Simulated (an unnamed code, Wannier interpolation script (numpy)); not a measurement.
**TaRu: cost and accuracy of the Hall conductivities**

Aim: repeat the whole chain for TaRu with tighter settings, and see what each step buys.

Method: PBE, plane waves, spinors with spin–orbit coupling; Wannier interpolation on the unnamed code's states.

### Step 1. Starting point

It takes space group Pm-3m (No. 221, cubic). The conventional cell has a = 3.187 Å, b = 3.187 Å, c = 3.187 Å, α = 90.00°, β = 90.00°, γ = 90.00°. Nearest to Ta lie 8 Ru at 2.76 Å. Ru has 8 Ta at 2.76 Å nearest. Farther neighbours are not listed.

The cell is taken from the Crystallography Open Database. 

### Step 2. SCF on spinors, the unnamed code

Without spin–orbit coupling the anomalous Hall conductivity of a collinear magnet vanishes, so the run uses two-component states. It also sets the energy scale for the windows of the Wannier step. With the coupling on, the direction of the moments lowers the symmetry and decides which components may be finite. A path through the zone is solved too, as a test for the model.

Starting order: parallel moments, majority spin along (0.00, 0.00, 1.00).

Input file input.yaml:

```yaml
crystal:
  lattice:
    - [3.187, 0.0, 0.0]
    - [0.0, 3.187, 0.0]
    - [0.0, 0.0, 3.187]
  atoms:
    - { symbol: Ta, position: [0.5, 0.5, 0.5] }
    - { symbol: Ru, position: [0.0, 0.0, 0.0], spin: 1.5, spin_axis: [0.0, 0.0, 1.0] }
kpoints:
  mp_grid: { grid: [5, 5, 5] }
  band_path:
    path:
      - [0.0, 0.0, 0.0]
      - [0.0, 0.5, 0.0]
      - [0.5, 0.5, 0.0]
      - [0.0, 0.0, 0.0]
      - [0.5, 0.5, 0.5]
      - [0.0, 0.5, 0.0]
    npoints: 15
scf:
  occupations: { method: fermi_dirac, width: 0.05 }
  n_extra_bands: 25
  max_iter: 120
hamiltonian:
  xc: pbe
  pseudopotentials: { kind: nc_fr }
magnetization:
  noncollinear: true
  spin_orbit: true
basis:
  ecutwfc: 800.0
output:
  write_bands: true
  eigenvalues: true
checkpoint:
  write: ck
```

The run is started by

```sh
$ dft run input.yaml --threads 2 --pin off --max-ram 5120MiB --backend cpu --events-out ev --progress --plain --runs-dir out
```

Numbers of over 12 decimals in the logs are rounded to 6 here.

Output:

```text
Warning: basis.ecutwfc = 800 eV is below the records' recommended 1142.878222 eV, and the density's cutoff is lower with it unless basis.ecutrho_ratio is high enough to keep the records' density cutoff: compare with a run at a higher cutoff
scf.n_extra_bands = 25 over 29 filled bands (N_el = 29.0): the run solves 54 bands
Engine: dft, aarch64-unknown-linux-gnu
Pseudopotentials: kind: nc_fr
[...]
k-point 0: bands = [... 25 lower, 18.6571, 18.8944, 18.9001, 22.0684, 22.0684, 22.0977, 22.0977, 24.9384, ... 21 higher]
  k-point 1: bands = [... 25 lower, 18.7271, 19.0418, 19.0545, 21.1520, 21.1773, 22.3466, 22.3761, 22.9776, ... 21 higher]
  k-point 2: bands = [... 25 lower, 18.8012, 19.2751, 19.2893, 19.6041, 19.6223, 21.1711, 21.1834, 21.5115, ... 21 higher]
  k-point 17: bands = [... 25 lower, 18.1969, 18.2083, 18.2108, 21.0734, 21.0799, 21.1209, 21.1273, 24.5052, ... 21 higher]
[key lines of the parts left out:]
SCF converged after 22 iterations
Magnetization: |M| = 0.0570 μB,  M = (-0.0000, +0.0000, +0.0570) μB
Free energy (F): -4525.914582 eV
Fermi energy:    21.153388 eV
```

Run time: 43 s. Hardware: 2 threads of Arm Neoverse V2, shared host; peak memory 0.53 GiB; 85 s of CPU time.

Read from the output:

| Item | Value |
| --- | --- |
| Fermi energy | 21.15 eV |
| magnetization | 0.05702 μB |

The largest moment falls to 0.036 μB, under the 0.15 μB that was set as the limit, so the next steps treat the state as non-magnetic and average over time reversal.

The cutoff lies under the one recommended for these potentials, to save time; total energies need not be converged at it.

### Step 3. The Wannier set

Hall sums need up to millions of k-points, far too many to solve directly. Wannier functions carry the Hamiltonian from a coarse mesh to any point. States in the frozen window are kept exactly on the mesh, and the wide outer window gives the s and p orbitals states to project on.

Trial orbitals: Ta 6s, Ta 6p, Ta 5d, Ru 5s, Ru 5p and Ru 4d (36 spinor functions). The windows are counted from the Fermi energy of the run before: outer to 38.9 eV above it, frozen to 2.0 eV.

input.yaml, the sections that differ from step 2:

```yaml
kpoints:
  mp_grid: { grid: [5, 5, 5] }
checkpoint:
  read: ck
  post_process_only: true
output:
  wannier:
    kmesh: [4, 4, 4]
    projections:
      - { species: Ta, l: s, shell: 6 }
      - { species: Ta, l: p, shell: 6 }
      - { species: Ta, l: d, shell: 5 }
      - { species: Ru, l: s, shell: 5 }
      - { species: Ru, l: p, shell: 5 }
      - { species: Ru, l: d, shell: 4 }
    seedname: w
    disentanglement: { window: [12.15, 60.04], frozen_window: [12.15, 23.15] }
# crystal, scf, hamiltonian, magnetization, basis: as in step 2
```

Output:

```text
[...]
Ta: the file doesn't list 6p, so it is added from the neutral free atom
Ru: the file doesn't list 5p, so it is added from the neutral free atom
[...]
Crystal: 2 atoms, lattice volume = 32.370 Å³
Basis set: ecut = 800 eV, 1743 PW (Γ)
Bands: 54, of which v1, the nominal top of the filled ones, is band 29 counted from 1 (28 counted from 0)
Symmetry: 8 space group operations + 8 with time reversal
[...]
--- Band table (eV; the first three rows and the last of 18) ---
  k-point 0: bands = [... 25 lower, 18.6571, 18.8944, 18.9001, 22.0684, 22.0684, 22.0977, 22.0977, 24.9384, ... 21 higher]
  k-point 1: bands = [... 25 lower, 18.7271, 19.0418, 19.0545, 21.1520, 21.1773, 22.3466, 22.3761, 22.9776, ... 21 higher]
  k-point 2: bands = [... 25 lower, 18.8012, 19.2751, 19.2893, 19.6041, 19.6223, 21.1711, 21.1834, 21.5115, ... 21 higher]
  k-point 17: bands = [... 25 lower, 18.1969, 18.2083, 18.2108, 21.0734, 21.0799, 21.1209, 21.1273, 24.5052, ... 21 higher]
[key lines of the parts left out:]
Magnetization: |M| = 0.0570 μB,  M = (+0.0000, -0.0000, +0.0570) μB
Free energy (F): -4525.914582 eV
Fermi energy:    21.153388 eV
```

Wall time 73 s (2 threads); peak memory 0.82 GiB.

The run warns that some states missed the solver's threshold; the test on the path below shows whether that reached the model.

The run wrote the overlaps, projections and energies for the next step.

### Step 4. Berry-phase sums

Now the model is summed over the zone. Several meshes show the convergence; the finer ones use the symmetry of the state to skip equivalent points.

A script picks the subspace from the projections, lowers the spread by a short descent, and takes spin and orbital operators from the orthonormalised projections. Pairs of states closer than 0.02 eV are damped in the spin and orbital sums (the key broadening serves the optics alone). Meshes are rounded to multiples of the Wannier mesh, and the results are averaged over the point group, which imposes its zeros and equalities. The tops of the windows are set anew from the energies on the Wannier mesh. Vectors are given as (σ_yz, σ_zx, σ_xy). The axis is that of the majority spin, which the programs print as a positive magnetization (up less down electrons); the magnetic moment of electrons points against their spin, so papers that count along it give the other sign.

Input file berry.in:

```
seed = w
model = projections
fermi_energy = 21.15339
temperature = 200
threads = 2
electrons = 13
meshes = 20 20 20  44 44 44  64 64 64
reduce_mesh = true
outer_window = 12.15 57.05
frozen_window = 12.15 23.15
subspace_iterations = 15
spread_steps = 150
start = atomic
broadening = 0.2
bands_file = bands.tsv
path = 0 0 0  0 0.5 0  0.5 0.5 0  0 0 0  0.5 0.5 0.5  0 0.5 0
check_window = 1.5
```

The run is started by

```sh
$ python berry.py berry.in
```

Output:

```text
Wannier interpolation of Berry-phase quantities

 bands 88, functions 36, k-points 64 (4 4 4), neighbours 6
 states in the outer window: 60 to 70; frozen: 16 to 20
 subspace: Omega_I = 33.3794 A^2 after 15 iterations; least singular value of the projections 3.36e-02; spread descent 52 steps; share on the trial orbitals 0.9868
 total spread 53.7847 A^2
   n      centre (A)                     spread (A^2)
   1    1.5934    1.5938    1.5935     1.6719
   2    1.5936    1.5937    1.5934     1.6726
   3    1.5935    1.5935    1.5939     2.3339
   4    1.5935    1.5935    1.5945     2.3356
   5    1.5937    1.5935    1.5935     2.3360
   6    1.5934    1.5935    1.5935     2.3370
[...]
sums are averaged over 96 operations of the point group (48 with time reversal)
 Fermi level of the model for 13 electrons at 200 K: 21.0943 eV (-59 meV from the typed one)

 bands on the path within 1.5 eV of the Fermi level: miss against the run's own, r.m.s. 23.3 meV, largest 159 meV (879 levels)
 model ready after 9 s

 anomalous Hall conductivity at the Fermi level (S/cm)
   mesh            T = 0: yz          zx          xy    |  T: yz          zx          xy       seconds   points summed
   20   20   20          0.0         0.0         0.0  |         0.0         0.0         0.0       9.9      8000
   44   44   44          0.0         0.0         0.0  |         0.0         0.0         0.0       4.5      3584
   64   64   64          0.0         0.0         0.0  |         0.0         0.0         0.0      12.7     10560
 mesh 20 20 20: spin Hall z:xy x:yz y:zx     613.7     613.7     613.7; orbital    2278.5    2278.5    2278.5; Nernst   0.000   0.000   0.000
 mesh 44 44 44: spin Hall z:xy x:yz y:zx     687.7     687.7     687.7; orbital    2146.2    2146.2    2146.2; Nernst   0.000   0.000   0.000
 mesh 64 64 64: spin Hall z:xy x:yz y:zx     588.0     588.0     588.0; orbital    2316.2    2316.2    2316.2; Nernst   0.000   0.000   0.000
 largest part removed by the averaging on the shifted mesh 20 20 20 (noise of model and mesh): ahc 272, shc 91, ohc 491

 at the Fermi level, T = 200 K: states below 13.000, density of states 3.531 /eV a cell
[...]
plasma energies xx yy zz (eV):    5.980    5.980    5.980
[...]
spin Hall conductivity ((hbar/e) S/cm); rows current, columns field
   x         0.0        0.0        0.0
             0.0        0.0      588.0
             0.0     -588.0        0.0
   y         0.0        0.0     -588.0
             0.0        0.0        0.0
           588.0        0.0        0.0
   z         0.0      588.0        0.0
          -588.0        0.0        0.0
             0.0        0.0        0.0
 orbital (atom-centred) Hall conductivity ((hbar/e) S/cm); rows current, columns field
   x         0.0        0.0        0.0
             0.0        0.0     2316.2
             0.0    -2316.2        0.0
   y         0.0        0.0    -2316.2
             0.0        0.0        0.0
          2316.2        0.0        0.0
   z         0.0     2316.2        0.0
         -2316.2        0.0        0.0
             0.0        0.0        0.0
[...]
done after 36 s
```

Elapsed: 36 s, on 2 threads; peak memory 0.32 GiB; 65 s of CPU time.

Counting electrons on the dense mesh moves the Fermi energy by -59 meV from the typed one; the mesh and smearing of the self-consistent run and the miss of the model all enter. All sums of the script use the moved value.

The model follows the run's bands within 1.5 eV of the Fermi energy to 23 meV r.m.s. and 159 meV at worst, inside the 50 and 400 meV that were set as limits.

On the meshes from coarse to fine the spin Hall component z:xy at 200 K reads 614, 688 and 588 (hbar/e) S/cm. The last step changes it by about 17 %, so the sum is not converged.

T = 200 K, mesh [64, 64, 64]. Spin Hall conductivity, z:xy = x:yz = y:zx against shift of the Fermi energy, zero at the neutral filling:

shift of the Fermi energy (eV), spin Hall conductivity, z:xy = x:yz = y:zx ((hbar/e) S/cm) and a bar from the least value:
```
    -1.50         29 #############
    -1.40         26 ############
    -1.30         35 #############
    -1.20         47 #############
    -1.10         48 #############
    -1.00         58 #############
    -0.90         60 #############
    -0.80         75 ##############
    -0.65         83 ##############
    -0.55         89 ##############
    -0.45        109 ##############
    -0.35        165 ###############
    -0.25        271 ##################
    -0.15        529 #######################
    -0.05        850 ##############################
     0.00        588 ########################
     0.05        397 ####################
     0.15        351 ###################
     0.25        427 #####################
     0.35        178 ################
     0.45       -264 ######
     0.55       -562 
     0.65       -468 ##
     0.80         49 #############
     0.90        144 ###############
     1.00        225 #################
     1.10        261 #################
     1.20        -97 ##########
     1.30       -268 ######
     1.40       -397 ####
     1.50       -562
```

### Step 5. The state with spin–orbit coupling, the unnamed code

The chain is run anew with the cutoff, the self-consistent mesh, the Wannier mesh and the top of the frozen window raised together, so their effects aren't told apart.

Starting order: parallel moments, majority spin along (0.00, 0.00, 1.00).

input.yaml, the sections that differ from step 3:

```yaml
kpoints:
  mp_grid: { grid: [8, 8, 8] }
  band_path:
    path:
      - [0.0, 0.0, 0.0]
      - [0.0, 0.5, 0.0]
      - [0.5, 0.5, 0.0]
      - [0.0, 0.0, 0.0]
      - [0.5, 0.5, 0.5]
      - [0.0, 0.5, 0.0]
    npoints: 15
basis:
  ecutwfc: 1140.0
output:
  write_bands: true
  eigenvalues: true
checkpoint:
  write: ck
# crystal, scf, hamiltonian, magnetization: as in step 3
```

The run is started by

```sh
$ dft run input.yaml --threads 2 --pin off --max-ram 5120MiB --backend cpu --events-out ev --progress --plain --runs-dir out
```

Output:

```text
[...]
Crystal: 2 atoms, lattice volume = 32.370 Å³
Basis set: ecut = 1140 eV, 2801 PW (Γ)
Bands: 54, of which v1, the nominal top of the filled ones, is band 29 counted from 1 (28 counted from 0)
Symmetry: 8 space group operations + 8 with time reversal
[...]
k-points: 75 of 512 (time reversal used)
[...]
k-point 0: bands = [... 25 lower, 18.6897, 18.8874, 18.9159, 22.0138, 22.0146, 22.1440, 22.1447, 24.9070, ... 21 higher]
  k-point 1: bands = [... 25 lower, 18.6941, 18.9298, 18.9483, 21.6345, 21.7563, 22.1426, 22.2742, 23.8661, ... 21 higher]
  k-point 2: bands = [... 25 lower, 18.7624, 19.1253, 19.2054, 20.6731, 20.7719, 22.3152, 22.3351, 22.4633, ... 21 higher]
  k-point 74: bands = [... 25 lower, 18.1633, 18.1690, 18.1734, 20.6555, 20.6555, 20.9501, 20.9502, 25.3044, ... 21 higher]
[key lines of the parts left out:]
SCF converged after 17 iterations
Magnetization: |M| = 0.2555 μB,  M = (+0.0000, +0.0000, +0.2555) μB
Free energy (F): -4526.154187 eV
Fermi energy:    21.083538 eV
```

Elapsed: 2.2 min, on 2 threads; peak memory 0.92 GiB; 4.4 min of CPU time.

This step gave:

```
Fermi energy  : 21.08 eV
magnetization : 0.2555 μB
```

The largest moment ends at 0.20 μB, far under the largest typed one.

Against the run before, the free energy moves by -120 meV an atom.

### Step 6. Wannier functions

The Wannier step is made anew for this run.

Trial orbitals: Ta 6s, Ta 6p, Ta 5d, Ru 5s, Ru 5p and Ru 4d (36 spinor functions). The windows are counted from the Fermi energy of the run before: outer to 38.9 eV above it, frozen to 4.0 eV.

input.yaml, the sections that differ from step 5:

```yaml
kpoints:
  mp_grid: { grid: [8, 8, 8] }
checkpoint:
  read: ck
  post_process_only: true
output:
  wannier:
    kmesh: [5, 5, 5]
    projections:
      - { species: Ta, l: s, shell: 6 }
      - { species: Ta, l: p, shell: 6 }
      - { species: Ta, l: d, shell: 5 }
      - { species: Ru, l: s, shell: 5 }
      - { species: Ru, l: p, shell: 5 }
      - { species: Ru, l: d, shell: 4 }
    seedname: w
    disentanglement:
      window: [12.14, 59.97]
      frozen_window: [12.14, 25.08]
      conv_tol: 1.0e-07
      mix: 1.0
    minimise: true
    conv_tol: 1.0e-05
    max_iter: 1500
    write_tb: true
    ahc: { kmesh: [15, 15, 15], sigma_tolerance_s_per_cm: 50.0 }
# crystal, scf, hamiltonian, magnetization, basis: as in step 5
```

Output:

```text
[...]
Ta: the file doesn't list 6p, so it is added from the neutral free atom
Ru: the file doesn't list 5p, so it is added from the neutral free atom
[...]
Crystal: 2 atoms, lattice volume = 32.370 Å³
Basis set: ecut = 1140 eV, 2801 PW (Γ)
Bands: 54, of which v1, the nominal top of the filled ones, is band 29 counted from 1 (28 counted from 0)
Symmetry: 8 space group operations + 8 with time reversal
[...]
k-point 2: bands = [... 25 lower, 18.7624, 19.1253, 19.2054, 20.6731, 20.7719, 22.3152, 22.3351, 22.4633, ... 21 higher]
  k-point 74: bands = [... 25 lower, 18.1633, 18.1690, 18.1734, 20.6555, 20.6555, 20.9501, 20.9502, 25.3044, ... 21 higher]
Wannier search: line search 1 of at most 1500: gauge-dependent spread (as the search counts it) 21.2770541 Å², largest recent change 9.9e0 Å² and fall left 7.5e-2 Å² against conv_tol 1.0e-5 Å², 0 stops escaped
[key lines of the parts left out:]
Magnetization: |M| = 0.2555 μB,  M = (+0.0000, +0.0000, +0.2555) μB
Free energy (F): -4526.154187 eV
Fermi energy:    21.083538 eV
```

Run time: 3.9 min. Hardware: 2 threads; peak memory 2 GiB.

Read from the output:

```
gauge-invariant spread                         : 33.42 Å²
total spread                                   : 40.21 Å²
line searches of the spread                    : 37
subspace iterations                            : 57
mean miss of frozen states between mesh points : 0.002631 eV
```

The run warns that some states missed the solver's threshold; the test on the path below shows whether that reached the model.

(Part 1 of 2 ends here.)

[Logs and program files are shortened in this print: banners, set-up blocks, solver, clock and traceback lines can be left out without a mark of their own.]

[Logs are printed without paths, hosts, clocks, repeated set-up lines and the standing remarks that a program may print on its own settings, such as how far it seeks lower states.]

[Hosts, paths, dates, database ids (printed as entryN), source tags and the programs' standing remarks are cut or masked in the printed files.]

[Where a cell is said to come from a database of computed structures, the database is the Materials Project.]

[Lattice constants of own cells that a recipe calls measured were typed without a cited source.]
